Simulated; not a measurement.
# Co3W: which magnetic order is lowest, part 2 of 2

Wanted: the moments of Co3W and the energy of each order that was tried.

Plane-wave spin-polarised DFT; first run at PBEsol; each input names its own settings.

So far. Step 3 (Order 2, typed as antiferro q=(0,1/2,1/2) +−+−+−): The run ends non-magnetic by the rule used here (no moment over 0.15 μB; the largest is 0.000), 0.579 meV an atom above the first run in free energy. Step 4 (Start 3: antiferro q=(0,0,1/2) +−+−+−): The run ends non-magnetic by the rule used here (no moment over 0.15 μB; the largest is 0.000), 0.580 meV an atom above the first run in free energy.

## (5) Run 4 (antiferro q=(0,0,1/2) +−+−−+)

Level of this step: PBEsol; plane-wave spin-polarised DFT, collinear, default PAW files, self-consistent single point.

The cell is doubled to 8 atoms to hold this order.

input.yaml reads:

```yaml
crystal:
  lattice:
    - [3.5668730067, 0.0, 0.0]
    - [0.0, 3.5668730067, 0.0]
    - [0.0, 0.0, 7.1337460134]
  atoms:
    - { symbol: Co, position: [0.5, 0.5, 0.0], spin: 2.0 }
    - { symbol: Co, position: [0.5, 0.5, 0.5], spin: -2.0 }
    - { symbol: Co, position: [0.5, 0.0, 0.25], spin: 2.0 }
    - { symbol: Co, position: [0.5, 0.0, 0.75], spin: -2.0 }
    - { symbol: Co, position: [0.0, 0.5, 0.25], spin: -2.0 }
    - { symbol: Co, position: [0.0, 0.5, 0.75], spin: 2.0 }
    - { symbol: W, position: [0.0, 0.0, 0.0] }
    - { symbol: W, position: [0.0, 0.0, 0.5] }
magnetization:
  spin_polarized: true
kpoints:
  mp_grid: { grid: [10, 10, 5] }
hamiltonian:
  xc: pbesol
scf:
  occupations: { method: fermi_dirac, width: 0.05 }
  lower_state_search: "off"
checkpoint:
  write: ground.run
  compress: false
  write_wavefunctions: false
  write_every: 100000
```

Command:

```bash
$ dft run input.yaml --threads 2 --pin off --max-ram 5120MiB --backend cpu --events-out ev --progress --plain --runs-dir out
```

Numbers of over 12 decimals in the logs are rounded to 6 here.

The log of the run:

```text
[...]
Crystal: 8 atoms, lattice volume = 90.760 Å³
Basis set: ecut = 420 eV, 1779 PW (Γ)
Bands: 86, of which v1, the nominal top of the filled ones, is band 65 counted from 1 (64 counted from 0)
Symmetry: 8 space group operations
[...]
k-points: 63 of 500 (time reversal used)
[...]
Starting moments: Σ|m| = 12 μB on 6 of 8 sites
[...]
Free energy (F): -51071.854657 eV
[...]
Internal energy: -51071.787321 eV  (E = F + TS)
E sigma→0 (E₀):  -51071.820989 eV
Entropy (-TS):   -0.067336 eV (-8.417 meV/atom)
Fermi energy:    21.364709 eV
[...]
[key lines of the parts left out:]
SCF converged after 27 iterations
Magnetization: 0.0000 μB (65.0000 up, 65.0000 down)
```

Elapsed: 51 s, on 2 threads of Arm Neoverse V2, shared host; peak memory 0.76 GiB.

The run ends non-magnetic by the rule used here (no moment over 0.15 μB; the largest is 0.000), 0.580 meV an atom above the first run in free energy.

## (6) Run 5 (antiferro q=(1/2,1/2,1/2) +−+−+−)

This order needs a doubled cell of 8 atoms.

This run holds the same structure in another cell (a 3.567 → 7.134 Å, b 3.567 → 5.044 Å, c 7.134 → 5.044 Å, α 90.0 → 60.0°, β 90.0 → 45.0°, γ 90.0 → 45.0°).

input.yaml, the sections that differ from step 5:

```yaml
crystal:
  lattice:
    - [7.1337460134, 0.0, 0.0]
    - [3.5668730067, 3.5668730067, 0.0]
    - [3.5668730067, 0.0, 3.5668730067]
  atoms:
    - { symbol: Co, position: [0.0, 0.5, 0.0], spin: 2.0 }
    - { symbol: Co, position: [0.5, 0.5, 0.0], spin: -2.0 }
    - { symbol: Co, position: [0.0, 0.0, 0.5], spin: 2.0 }
    - { symbol: Co, position: [0.5, 0.0, 0.5], spin: -2.0 }
    - { symbol: Co, position: [0.5, 0.5, 0.5], spin: 2.0 }
    - { symbol: Co, position: [0.0, 0.5, 0.5], spin: -2.0 }
    - { symbol: W, position: [0.0, 0.0, 0.0] }
    - { symbol: W, position: [0.5, 0.0, 0.0] }
kpoints:
  mp_grid: { grid: [5, 10, 10] }
# magnetization, hamiltonian, scf, checkpoint: as in step 5
```

The log of the run:

```text
[...]
Crystal: 8 atoms, lattice volume = 90.760 Å³
Basis set: ecut = 420 eV, 1807 PW (Γ)
Bands: 86, of which v1, the nominal top of the filled ones, is band 65 counted from 1 (64 counted from 0)
Symmetry: 12 space group operations
[...]
k-points: 58 of 500
[...]
Starting moments: Σ|m| = 12 μB on 6 of 8 sites
[...]
Free energy (F): -51071.854659 eV
[...]
Internal energy: -51071.787323 eV  (E = F + TS)
E sigma→0 (E₀):  -51071.820991 eV
Entropy (-TS):   -0.067336 eV (-8.417 meV/atom)
Fermi energy:    21.364721 eV
[...]
[key lines of the parts left out:]
SCF converged after 22 iterations
Magnetization: 0.0000 μB (65.0000 up, 65.0000 down)
```

Run time: 27 s. Hardware: 2 threads; peak memory 0.79 GiB.

The run ends non-magnetic by the rule used here (no moment over 0.15 μB; the largest is 0.000), 0.579 meV an atom above the first run in free energy.

## (7) Order 6, typed as ferri ++−

input.yaml, the sections that differ from step 6:

```yaml
crystal:
  lattice:
    - [3.5668730067, 0.0, 0.0]
    - [0.0, 3.5668730067, 0.0]
    - [0.0, 0.0, 3.5668730067]
  atoms:
    - { symbol: Co, position: [0.5, 0.5, 0.0], spin: 2.0 }
    - { symbol: Co, position: [0.5, 0.0, 0.5], spin: 2.0 }
    - { symbol: Co, position: [0.0, 0.5, 0.5], spin: -2.0 }
    - { symbol: W, position: [0.0, 0.0, 0.0] }
kpoints:
  mp_grid: { grid: [10, 10, 10] }
# magnetization, hamiltonian, scf, checkpoint: as in step 6
```

The log of the run:

```text
[...]
Crystal: 4 atoms, lattice volume = 45.380 Å³
Basis set: ecut = 420 eV, 895 PW (Γ)
Bands: 43, of which v1, the nominal top of the filled ones, is band 33 counted from 1 (32 counted from 0)
Symmetry: 16 space group operations
[...]
k-points: 126 of 1000
[...]
Starting moments: Σ|m| = 6 μB on 3 of 4 sites
[...]
Absolute magnetization: 0.8196 μB (∫|ρ↑−ρ↓|, with the PAW one-centre terms)
[...]
Per-site moments (μB) at R_I (Å): [(0.224225, 1.040391), (0.224225, 1.040391), (0.224205, 1.040391), (-0.066844, 1.040391)]
Free energy (F): -25535.929647 eV
[...]
Internal energy: -25535.903954 eV  (E = F + TS)
E sigma→0 (E₀):  -25535.916800 eV
Entropy (-TS):   -0.025694 eV (-6.423 meV/atom)
Fermi energy:    21.363994 eV
[...]
[key lines of the parts left out:]
SCF converged after 28 iterations
Magnetization: 0.5400 μB (32.7700 up, 32.2300 down)
```

Elapsed: 25 s, on 2 threads; peak memory 0.59 GiB.

The run ends ferromagnetic, with moments up to 0.224 μB; some typed moments turned over.

## (8) Ranking

Lowest of the starts tried; no proof of the ground state; «order kept» is no where a typed moment turned over or fell under 0.15 μB. Ranking, by row:

| typed order | final state | order kept | energy over the lowest (meV an atom) | energy (meV a magnetic atom) | largest moment (μB) | net moment (μB a cell) | atoms |
| --- | --- | --- | --- | --- | --- | --- | --- |
| ferro +++ | ferromagnetic | yes | 0 | 0 | 0.224 | 0.54 | 4 |
| ferri ++- | ferromagnetic | no | 0 | 0 | 0.224 | 0.54 | 4 |
| antiferro q=(0,1/2,1/2) +-+-+- | non-magnetic | no | 0.579 | 0.773 | 0 | 0 | 8 |
| antiferro q=(1/2,1/2,1/2) +-+-+- | non-magnetic | no | 0.579 | 0.773 | 0 | 0 | 8 |
| antiferro q=(0,0,1/2) +-+--+ | non-magnetic | no | 0.58 | 0.773 | 0 | 0 | 8 |
| antiferro q=(0,0,1/2) +-+-+- | non-magnetic | no | 0.58 | 0.773 | 0 | 0 | 8 |

## (9) Summary of results

| Quantity | Value |
| --- | --- |
| lowest state found | ferromagnetic (typed ferro +++) |
| largest site moment in that state | 0.224 μB |
| net moment a cell in that state | 0.54 μB |
| next state | non-magnetic, 0.773 meV a magnetic atom higher |

What this shows: Of the runs that finished, the ferromagnetic state from the start «ferro +++» lies lowest, with moments up to 0.224 μB, 0.77 meV a magnetic atom below the next, a non-magnetic state. That difference is the free energy gained by forming the moments at this smearing; at zero width it is larger. 5 of 6 starts lost or turned typed moments, so their energies belong to the state reached, not the one typed. These are free energies at a smearing of 0.05 eV; extrapolated to zero width the step to the next state is 2.10 meV a magnetic atom.

What this leaves open: Only free energies at a smearing of 0.05 eV are compared; with states at the Fermi level the differences shift at zero width. Only 2 distinct end states were reached, which is no proof of the ground state: further patterns and wavevectors are not in the ranking. The cell is a computed entry of a database, at its computed volume; whether it is the phase that this substance takes at low temperature was not checked, so the results belong to this structure alone. The program's own search for lower states was off in the run that this rests on.

[Logs and program files are shortened in this print: banners, set-up blocks, solver, clock and traceback lines can be left out without a mark of their own.]

[Logs are printed without paths, hosts, clocks, repeated set-up lines and the standing remarks that a program may print on its own settings, such as how far it seeks lower states.]

[Hosts, paths, dates, database ids (printed as entryN), source tags and the programs' standing remarks are cut or masked in the printed files.]

[Where a cell is said to come from a database of computed structures, the database is the Materials Project.]
